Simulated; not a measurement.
## Charge state 0 of H_i (antibonding, by C) in C (Fd-3m)

Aim: the structure, spin and electronic states of H_i (antibonding, by C) in C (Fd-3m) with charge 0. The model is a cell of 128 host atoms with 1 H put in.

Program: an electronic-structure code. Level of theory: plane-wave PAW DFT, PBEsol; relaxation and single points of a defect supercell. Results are calculated unless marked as measured.

### 1. The structure

The cell holds 129 atoms: 128 C and 1 H. Its edges and angles: a = 10.052 Å, b = 10.052 Å, c = 10.052 Å, α = 60.0°, β = 60.0°, γ = 60.0°. It derives from C (space group Fd-3m). Nearest the centre at fractional (0.634, 0.455, 0.455): H129 at 0.00 Å, C85 at 1.10 Å, C86 at 1.57 Å, C78 at 1.57 Å, C84 at 1.57 Å, C117 at 1.74 Å, C115 at 1.74 Å, C109 at 1.74 Å.

Known beforehand: the electronic dielectric constant, 5.87, and the static one, 5.87, from a response run on this crystal (DFPT, PBEsol) at that run's own cell.

The cell's shortest repeat is 10.1 Å.

The run is spin-polarised, with the moment locked to 1 μB.

### 2. Geometry, PBEsol

Each atom starts 0.05 Å or so off its site in a random direction: a symmetric start keeps its symmetry, and would miss off-centre moves and Jahn–Teller distortions. Forces are taken at one point at (¼, ¼, ¼). The electron count is odd, so at least one spin is unpaired; this run locks the moment at 1 μB.

Contents of q0_M1.relax/input.yaml:

```yaml
crystal:
  lattice:
    - [0.0, 7.107606, 7.107606]
    - [7.107606, 0.0, 7.107606]
    - [7.107606, 7.107606, 0.0]
  atoms:
    - { symbol: C, position: [0.0, 0.0, 0.0] }
    - { symbol: C, position: [0.0625, 0.0625, 0.0625] }
[... 8 atom lines left out ...]
    - { symbol: C, position: [0.0, 0.25, 0.25] }
    - { symbol: C, position: [0.0625, 0.3125, 0.3125] }
    - { symbol: C, position: [0.0, 0.25, 0.5] }
[... 5 atom lines left out ...]
    - { symbol: C, position: [0.0, 0.5, 0.25] }
[... 26 atom lines left out ...]
    - { symbol: C, position: [0.3125, 0.3125, 0.5625] }
[... 1 atom line left out ...]
    - { symbol: C, position: [0.3125, 0.3125, 0.8125] }
[... 3 atom lines left out ...]
    - { symbol: C, position: [0.3125, 0.5625, 0.3125] }
    - { symbol: C, position: [0.25, 0.5, 0.5] }
    - { symbol: C, position: [0.3125, 0.5625, 0.5625] }
    - { symbol: C, position: [0.25, 0.5, 0.75] }
    - { symbol: C, position: [0.3125, 0.5625, 0.8125] }
[... 3 atom lines left out ...]
    - { symbol: C, position: [0.3125, 0.8125, 0.3125] }
    - { symbol: C, position: [0.25, 0.75, 0.5] }
    - { symbol: C, position: [0.3125, 0.8125, 0.5625] }
[... 9 atom lines left out ...]
    - { symbol: C, position: [0.5625, 0.0625, 0.8125] }
[... 3 atom lines left out ...]
    - { symbol: C, position: [0.5625, 0.3125, 0.3125] }
    - { symbol: C, position: [0.5, 0.25, 0.5] }
    - { symbol: C, position: [0.5625, 0.3125, 0.5625] }
    - { symbol: C, position: [0.5, 0.25, 0.75] }
    - { symbol: C, position: [0.5625, 0.3125, 0.8125] }
[... 1 atom line left out ...]
    - { symbol: C, position: [0.5625, 0.5625, 0.0625] }
    - { symbol: C, position: [0.5, 0.5, 0.25] }
    - { symbol: C, position: [0.5625, 0.5625, 0.3125] }
    - { symbol: C, position: [0.5, 0.5, 0.5] }
    - { symbol: C, position: [0.5625, 0.5625, 0.5625] }
    - { symbol: C, position: [0.5, 0.5, 0.75] }
    - { symbol: C, position: [0.5625, 0.5625, 0.8125] }
[... 1 atom line left out ...]
    - { symbol: C, position: [0.5625, 0.8125, 0.0625] }
    - { symbol: C, position: [0.5, 0.75, 0.25] }
    - { symbol: C, position: [0.5625, 0.8125, 0.3125] }
    - { symbol: C, position: [0.5, 0.75, 0.5] }
    - { symbol: C, position: [0.5625, 0.8125, 0.5625] }
[... 7 atom lines left out ...]
    - { symbol: C, position: [0.8125, 0.0625, 0.5625] }
[... 4 atom lines left out ...]
    - { symbol: C, position: [0.75, 0.25, 0.25] }
    - { symbol: C, position: [0.8125, 0.3125, 0.3125] }
    - { symbol: C, position: [0.75, 0.25, 0.5] }
    - { symbol: C, position: [0.8125, 0.3125, 0.5625] }
    - { symbol: C, position: [0.75, 0.25, 0.75] }
[... 2 atom lines left out ...]
    - { symbol: C, position: [0.8125, 0.5625, 0.0625] }
    - { symbol: C, position: [0.75, 0.5, 0.25] }
    - { symbol: C, position: [0.8125, 0.5625, 0.3125] }
    - { symbol: C, position: [0.75, 0.5, 0.5] }
    - { symbol: C, position: [0.8125, 0.5625, 0.5625] }
[... 4 atom lines left out ...]
    - { symbol: C, position: [0.75, 0.75, 0.25] }
[... 5 atom lines left out ...]
    - { symbol: H, position: [0.634029, 0.455324, 0.455324] }
  host:
    repeats: [4, 4, 4]
    atoms:
      - { symbol: C, position: [0.0, 0.0, 0.0] }
      - { symbol: C, position: [0.25, 0.25, 0.25] }
basis:
  ecutwfc: 420
  xc_grid: 2
hamiltonian:
  xc: pbesol
kpoints:
  mp_grid: { grid: [1, 1, 1], shift: [0.25, 0.25, 0.25] }
magnetization:
  spin_polarized: true
  initial_magnetization: 1
  spin_locking: { lock_magnetization: hard }
scf:
  occupations: { method: fixed }
  max_iter: 60
output:
  forces: true
  charged_corrections:
    epsilon: 5.87
    static_epsilon: 5.87
    defect_position: [0.634029, 0.455324, 0.455324]
relax:
  f_tol: 0.02
  max_steps: 80
  random_displacement: { amplitude: 0.05, seed: 637 }
checkpoint:
  write: "../q0_M1.relax.run"
  compress: false
  write_wavefunctions: true
  write_every: 100000
```

The run is started by

```console
$ dft run input.yaml --threads 8 --pin off --max-ram 22609MiB --backend cpu --events-out ev --progress --plain --runs-dir out
```

Numbers of over 12 decimals in the logs are rounded to 6 here.

The program printed:

```text
[... repeated set-up lines and file paths are left out, and long positions are rounded to six places ...]
Engine: dft, aarch64-unknown-linux-gnu
Pseudopotentials: kind: paw
Pseudopotential: C, paw, valence charge 4, recommended cutoff 420 eV (normal), C.paw
Pseudopotential: H, paw, valence charge 1, recommended cutoff 420 eV (normal), H.paw
Functional definition: PBEsol
  exchange = pbesol_x
  correlation = pbesol_c
Crystal: 129 atoms, lattice volume = 718.125 Å³
Basis set: ecut = 420 eV, 14163 PW (Γ), exchange–correlation on 144×144×144 points (8 copies of the dense FFT grid, shifted against one another)
Bands: 386, of which v1, the nominal top of the filled ones, is band 257 counted from 1 (256 counted from 0)
Symmetry: 1 space group operations
k-points: 1
Non-local potential: C, projectors of the file, l = 0: 2, l = 1: 2, l = 2: 1
Non-local potential: H, projectors of the file, l = 0: 2, l = 1: 1
PAW form: soft (Blöchl's): semilocal exchange-correlation on the pseudo side does not see the compensation charge
PAW frozen core: C, regenerated for the run's functional, and the local potential with it (the file was generated under x = pbe(κ = 0.804, μ = 0.219515), c = pbe(β = 0.066725))
PAW one-centre angular grid: C, 110 points (default); XC on 64 Gauss nodes
PAW one-centre angular grid: H, 110 points (default); XC on 64 Gauss nodes
Initial density: superposition of atomic densities (chi_scale 0.1, normalization cell)
Starting moments: Σ|m| = 1 μB on 129 of 129 sites
Initial wavefunctions: pseudopotential atomic-orbital guess
Functional: x = pbesol(κ = 0.804, μ = 0.123457), c = pbesol(β = 0.046)
SCF iter   1: F=—  HF=-31605.633559 eV  |F-HF|=—  |Δ(HF+E_count)|=         —  Δρ=7.13e-2 (↑7.12e-2 ↓7.13e-2)  dr2=1.02e2  dr2_m=1.46e-1  M=1.000 μB ∫|m|=1.001 μB  β_m=0.30  ethr=3.10e-3  ⟨swp⟩=4.0  Hψ=2620  notcnv=0  defer=242
preconditioner: auto → Resta (q_TF=auto, 2.580 Å⁻¹)  ε∞=4.3  [insulator: Δε(μ)=1.362 eV  Ē_g=17.265 eV  n_scr=180 (ndim 8)  ℏωp=31.4 eV  f_vac=0.000  ε∞_Penn≈4.3]
spin=Collinear: Resta preconditioning applied to the charge; magnetization (m = ρ↑ − ρ↓) channel mixes plain (no charge-response kernel on spin).
SCF iter   2: F=—  HF=-31589.914231 eV  |F-HF|=—  |Δ(HF+E_count)|=    1.57e1  Δρ=5.17e-2 (↑5.17e-2 ↓5.17e-2)  dr2=5.47e1  dr2_m=8.43e-2  M=1.000 μB ∫|m|=1.008 μB  β_m=0.65  ethr=3.10e-3  ⟨swp⟩=3.0  Hψ=1287  notcnv=0  defer=249
SCF iter   3: F=—  HF=-31570.618263 eV  |F-HF|=—  |Δ(HF+E_count)|=    1.93e1  Δρ=3.78e-3 (↑3.78e-3 ↓3.74e-3)  dr2=1.61e-1  dr2_m=3.76e-4  M=1.000 μB ∫|m|=1.109 μB  β_m=0.81  ethr=3.10e-3  ⟨swp⟩=2.5  Hψ=1061  notcnv=0  defer=248
SCF iter   4: F=—  HF=-31570.800437 eV  |F-HF|=—  |Δ(HF+E_count)|=   1.82e-1  Δρ=1.15e-3 (↑1.14e-3 ↓1.15e-3)  dr2=1.71e-2  dr2_m=5.53e-5  M=1.000 μB ∫|m|=1.076 μB  β_m=0.90  ethr=3.13e-5  ⟨swp⟩=2.5  Hψ=1246  notcnv=0  defer=255
SCF iter   5: F=—  HF=-31570.814237 eV  |F-HF|=—  |Δ(HF+E_count)|=   1.38e-2  Δρ=2.10e-4 (↑2.10e-4 ↓2.07e-4)  dr2=1.18e-3  dr2_m=6.83e-7  M=1.000 μB ∫|m|=1.077 μB  β_m=0.81  ethr=3.34e-6  ⟨swp⟩=2.0  Hψ=1047  notcnv=0  defer=255
SCF iter   6: F=—  HF=-31570.813340 eV  |F-HF|=—  |Δ(HF+E_count)|=   8.97e-4  Δρ=3.89e-5 (↑3.89e-5 ↓3.61e-5)  dr2=1.77e-5  dr2_m=1.96e-7  M=1.000 μB ∫|m|=1.078 μB  β_m=0.89  ethr=2.31e-7  ⟨swp⟩=2.0  Hψ=1042  notcnv=0  defer=245
SCF iter   7: F=-31570.813366 eV  HF=-31570.813368 eV  |F-HF|=1.55e-6  |Δ(HF+E_count)|=   2.74e-5  Δρ=1.26e-5 (↑1.16e-5 ↓1.26e-5)  dr2=3.10e-6  dr2_m=1.36e-8  M=1.000 μB ∫|m|=1.078 μB  ethr=1.95e-9  ⟨swp⟩=3.0  Hψ=1767  notcnv=0
SCF 1 converged in 7 iterations: F = -31570.813366 eV  dr2 = 3.10e-6
  greatest PAW one-centre occupation: 0.666 electrons in one spin orbital (limit 2), on the C atom at site 53 (counted from 0), in its partial waves of l = 0
relax step   1: F+E_penalty+E_count = -31570.81336628 eV  Δ(F+E_penalty+E_count) = +0.000e0 eV  max|allowed force component| = 3.632e0 eV/Å  Δτ_max = 0.0000 Å  (7 SCF iters, dr2 threshold 1.00e-5 eV, accepted)
[... the SCF cycles and remarks between the steps are left out from here to the last step ...]
relax step   2: F+E_penalty+E_count = -31577.26257852 eV  Δ(F+E_penalty+E_count) = -6.449e0 eV  max|allowed force component| = 1.605e0 eV/Å  Δτ_max = 0.1009 Å  (5 SCF iters, dr2 threshold 1.00e-4 eV, accepted)
relax step   3: F+E_penalty+E_count = -31578.92753287 eV  Δ(F+E_penalty+E_count) = -1.665e0 eV  max|allowed force component| = 2.886e-1 eV/Å  Δτ_max = 0.2000 Å  (5 SCF iters, dr2 threshold 1.00e-4 eV, accepted)
relax step   4: F+E_penalty+E_count = -31578.96346744 eV  Δ(F+E_penalty+E_count) = -3.593e-2 eV  max|allowed force component| = 5.143e-2 eV/Å  Δτ_max = 0.1034 Å  (6 SCF iters, dr2 threshold 5.21e-6 eV, accepted)
relax step   5: F+E_penalty+E_count = -31578.96373294 eV  Δ(F+E_penalty+E_count) = -2.655e-4 eV  max|allowed force component| = 4.163e-2 eV/Å  Δτ_max = 0.0061 Å  (5 SCF iters, accepted)
SCF iter   1: F=—  HF=-31578.965180 eV  |F-HF|=—  |Δ(HF+E_count)|=         —  Δρ=8.70e-5 (↑8.70e-5 ↓8.27e-5)  dr2=9.92e-5  dr2_m=2.88e-6  M=1.000 μB ∫|m|=1.076 μB  β_m=0.30  ethr=1.78e-7  ⟨swp⟩=4.5  Hψ=1458  notcnv=0  defer=254
SCF iter   2: F=—  HF=-31578.964378 eV  |F-HF|=—  |Δ(HF+E_count)|=   8.02e-4  Δρ=6.20e-5 (↑6.20e-5 ↓5.86e-5)  dr2=4.80e-5  dr2_m=1.54e-6  M=1.000 μB ∫|m|=1.076 μB  β_m=0.65  ethr=1.93e-8  ⟨swp⟩=1.0  Hψ=788  notcnv=0  defer=244
SCF iter   3: F=—  HF=-31578.964363 eV  |F-HF|=—  |Δ(HF+E_count)|=   1.51e-5  Δρ=3.97e-6 (↑3.97e-6 ↓3.55e-6)  dr2=2.11e-7  dr2_m=9.61e-9  M=1.000 μB ∫|m|=1.076 μB  β_m=0.64  ethr=9.36e-9  ⟨swp⟩=2.0  Hψ=996  notcnv=0  defer=244
iter 4 did not close the SCF: its close was put off for a magnetic moment that had not settled (scf_convergence_deferred on its scf_iter line)
SCF iter   4: F=-31578.964363 eV  HF=-31578.964363 eV  |F-HF|=1.56e-10  |Δ(HF+E_count)|=   2.63e-8  Δρ=1.22e-6 (↑1.22e-6 ↓1.12e-6)  dr2=1.77e-8  dr2_m=1.29e-9  M=1.000 μB ∫|m|=1.076 μB  β_m=0.77  ethr=1.95e-11  ⟨swp⟩=3.5  Hψ=1807  notcnv=0
SCF iter   5: F=-31578.964363 eV  HF=-31578.964363 eV  |F-HF|=7.28e-11  |Δ(HF+E_count)|=   2.76e-9  Δρ=2.54e-7 (↑2.54e-7 ↓2.47e-7)  dr2=1.02e-9  dr2_m=9.02e-11  M=1.000 μB ∫|m|=1.076 μB  ethr=3.46e-12  ⟨swp⟩=1.0  Hψ=1812  notcnv=0
SCF 6 converged in 5 iterations: F = -31578.964363 eV  dr2 = 1.02e-9
relax step   6: F+E_penalty+E_count = -31578.96436329 eV  Δ(F+E_penalty+E_count) = -6.303e-4 eV  max|allowed force component| = 4.682e-3 eV/Å  Δτ_max = 0.0014 Å  (5 SCF iters, accepted)
NSCF: frozen V_eff on 1 k-points
the band table was solved once a step of the walk had ended and its energy, with any forces and stress, was formed, with the checks that follow a solve (3639 applications of the Hamiltonian). They found nothing against the state; [...]
SCF converged after 5 iterations
Magnetization: 1.0000 μB (257.0000 up, 256.0000 down)
Absolute magnetization: 1.0770 μB (∫|ρ↑−ρ↓|, with the PAW one-centre terms)
Spin contamination: 0.0015 ħ² per cell (⟨S²⟩ above its minimum at these occupations)
Per-site moments (μB) at R_I (Å): [(6.300981330190784e-5, 0.634385), (2.715232317416965e-5, 0.634405), (0.000279181, 0.634119), [... 126 left out ...]
Free energy (F): -31578.964363 eV
Harris-Foulkes:  -31578.964363 eV  (|F-HF|=7.28e-11)
Internal energy: -31578.964363 eV  (E = F + TS)
E sigma→0 (E₀):  -31578.964363 eV
Fermi energy:    15.469594 (↑ 15.469594, ↓ 13.315976) eV
--- Per-component energies (eV) ---
  E_band       = 2289.531587
  E_kinetic    = 11863.502195
  E_local      = -7735.762678  (includes V_loc(G=0)·N_el)
  E_nonlocal   = 3424.728006
  E_hartree    = 1676.882739
  E_xc         = -6214.360819
  E_vxc        = -7739.601103  (∫ρ·V_xc dr)
  E_paw        = -12209.763057  (= ΣΔE_a)
  E_vpaw       = -877.100348  (= ΣTr[D̂ρ^β])
  E_aug_tail   = -0.000048  (compensation charges beyond the density's cutoff)
  E_ewald      = -22386.891566
  E_core_change = 2.700865  (= ΣΔE_core)
  E_smearing   = -0.000000  (= −TS)
  E_closure    = 0.000000  (closes the sum)
  Σ components = -31578.964363   (vs F -31578.964363, Δ=0.00e0)
--- Forces (eV/Å), atoms counted from 1 ---
  atom   1  C     -0.00018033     0.00006561     0.00051264
  atom   2  C      0.00012759     0.00044958    -0.00015829
  [... 75 atoms left out ...]
  atom  78  C     -0.00036180     0.00106653     0.00456513
  [... 5 atoms left out ...]
  atom  84  C     -0.00089016    -0.00226902    -0.00083054
  atom  85  C     -0.00306688     0.00468224     0.00065515
  atom  86  C      0.00017299     0.00085731    -0.00077460
  [... 22 atoms left out ...]
  atom 109  C     -0.00015059     0.00139206    -0.00318160
  atom 110  C      0.00063322    -0.00462872    -0.00173171
  [... 4 atoms left out ...]
  atom 115  C      0.00121328     0.00234245    -0.00376195
  atom 116  C      0.00045800    -0.00051979     0.00262693
  atom 117  C      0.00010784     0.00028305    -0.00282571
  [... 11 atoms left out ...]
  atom 129  H      0.00138766    -0.00202568     0.00139157
  max |Σ_I F_I| component: 8.97e-7 eV/Å
--- Band table (eV) ---
  k-point 0 ↑: bands = ["-8.0909", "-7.2276", "-6.7370", "-6.6074", [... 378 left out ...] "24.5106", "24.5202", "24.5204", "24.5375"]
  k-point 0 ↓: bands = ["-8.0676", "-7.1997", "-6.6736", "-6.6000", [... 378 left out ...] "24.5209", "24.5304", "24.5306", "24.5416"]
--- Relaxed structure (6 steps of the walk, 6 accepted, 0 SCFs on fresh bases) ---
  F+E_penalty+E_count = -31578.96436329 eV   max|allowed force component| = 4.682e-3 eV/Å
  atoms:
    - { symbol: C, position: [-0.001024, 0.000462, 0.000493] }
    - { symbol: C, position: [0.061547, 0.063009, 0.063037] }
    [... 75 atoms left out ...]
    - { symbol: C, position: [0.559622, 0.311162, 0.565038] }
    [... 5 atoms left out ...]
    - { symbol: C, position: [0.559649, 0.564995, 0.311201] }
    - { symbol: C, position: [0.498116, 0.500785, 0.500803] }
    - { symbol: C, position: [0.559549, 0.564955, 0.564978] }
    [... 22 atoms left out ...]
    - { symbol: C, position: [0.749252, 0.249680, 0.500788] }
    - { symbol: C, position: [0.813455, 0.311063, 0.564990] }
    [... 4 atoms left out ...]
    - { symbol: C, position: [0.749260, 0.500779, 0.249673] }
    - { symbol: C, position: [0.813433, 0.564942, 0.311104] }
    - { symbol: C, position: [0.749242, 0.500754, 0.500778] }
    [... 11 atoms left out ...]
    - { symbol: H, position: [0.686238, 0.437628, 0.437807] }
```

The job ended after 2 min (8 threads of Arm Neoverse V2, shared host; peak memory 3.4 GiB).

Relaxation path:

| step | energy less that of the first step (eV) | largest force component (eV/Å) |
| --- | --- | --- |
| 1 | 0.0000 | 3.6317 |
| 2 | -6.4492 | 1.6049 |
| 3 | -8.1142 | 0.2886 |
| 4 | -8.1501 | 0.0514 |
| 5 | -8.1504 | 0.0416 |
| 6 | -8.1510 | 0.0047 |

The atoms that moved most (Å, from the sites as typed, ahead of the random displacement, the mean shift of all atoms taken out):

| atom | dx | dy | dz | length |
| --- | --- | --- | --- | --- |
| H129 | -0.256 | 0.248 | 0.247 | 0.433 |
| C86 | 0.030 | -0.002 | -0.002 | 0.030 |
| C78 | 0.003 | -0.001 | -0.028 | 0.028 |
| C84 | 0.003 | -0.028 | -0.001 | 0.028 |
| C110 | 0.002 | 0.026 | -0.002 | 0.026 |
| C116 | 0.002 | -0.002 | 0.026 | 0.026 |
| C108 | -0.024 | -0.001 | -0.001 | 0.024 |
| C54 | 0.014 | -0.011 | -0.011 | 0.021 |

The largest force component ends at 0.0047 eV/Å, within the tolerance of 0.02 eV/Å. The energy fell by 8.15 eV, counted from the randomly displaced start.

Neighbours of H129 at the end:

| atom | distance (Å) |
| --- | --- |
| C109 | 1.543 |
| C85 | 1.544 |
| C115 | 1.544 |
| C117 | 1.552 |
| C78 | 1.799 |
| C108 | 1.799 |
| C84 | 1.800 |
| C110 | 1.808 |
| C86 | 1.809 |
| C116 | 1.809 |

(Continued in part 2 of 2.)

[Logs are printed without paths, hosts, clocks, repeated set-up lines and the standing remarks that a program may print on its own settings, such as how far it seeks lower states.]

[Hosts, paths, dates, database ids (printed as entryN), source tags and the programs' standing remarks are cut or masked in the printed files.]

[A defect's name tells the site on which it was built; relaxed atoms can leave that site.]

[For some hosts the program warned that the k-mesh of the response run may be too coarse for force constants and the static dielectric constant; such warnings are not shown here.]
